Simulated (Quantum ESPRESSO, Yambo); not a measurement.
RbBr (Fm-3m), treated twice.

The database entry behind the starting cell differs from later determinations by our own check (about 0.5 % short), so it need not match the best structure at ambient conditions.

Symmetry: Fm-3m, No. 225, cubic system. Conventional cell: a = 6.854 Å, b = 6.854 Å, c = 6.854 Å, α = 90.00°, β = 90.00°, γ = 90.00°. Nearest to Rb lie 6 Br at 3.43 Å. Nearest to Br lie 6 Rb at 3.43 Å. Farther neighbours and most contacts between anions are not listed.

```xyz
2
Lattice="0.0000 3.4270 3.4270 3.4270 0.0000 3.4270 3.4270 3.4270 0.0000" Properties=species:S:1:pos:R:3 pbc="T T T"
Rb    0.0000    0.0000    0.0000
Br    3.4270    3.4270    3.4270
```

The cell and positions come from the Crystallography Open Database and are kept as given unless a step says otherwise.

The first (Yambo, G0W0 on PBE, norm-conserving files, 4×4×4 mesh, 195 bands, screening to 197.3 eV, Godby-Needs plasmon pole) moved the gap on the mesh from 4.36 eV to 7.57 eV.

What gap does the second give (Yambo, evGW on PBE, norm-conserving files, 4×4×4 mesh, 195 bands, screening to 197.3 eV, Godby-Needs plasmon pole, carried to self-consistency)?

8.63 eV, that is +1.07 eV from the first. Updating W too weakens the screening and widens the gap further.

The many-body steps are scalar-relativistic: spin-orbit coupling is not in them.

Wall times in the study that this comes from, which may hold more runs than are used here (PBE, RbBr, 2 atoms, cutoff 76 Ry), all on 16 MPI ranks of AMD EPYC 7R43 (Zen 3), shared host:

| program | run | k-mesh | bands | runs | wall time |
| --- | --- | --- | --- | --- | --- |
| Quantum ESPRESSO's pw.x | SCF | 6×6×6 | – | 1 | 6.3 s |
| Quantum ESPRESSO's pw.x | states at fixed density | 4×4×4 | 195 | 1 | 8.1 s |

Each time is that of one step. Some steps read the files of earlier runs, which need not all be listed here.

[Paths, hosts, dates, memory and timing lines, banners, echoed tables and standing remarks are left out of the program output.]

[Logs are printed without paths, hosts, clocks, repeated set-up lines and the standing remarks that a program may print on its own settings, such as how far it seeks lower states.]

[Runs of the session that timed out or met a known fault of the program may be left out.]

[Hosts, paths, dates, database ids (printed as entryN), source tags and the programs' standing remarks are cut or masked in the printed files.]

[This study's Quantum ESPRESSO runs used version 7.5.]
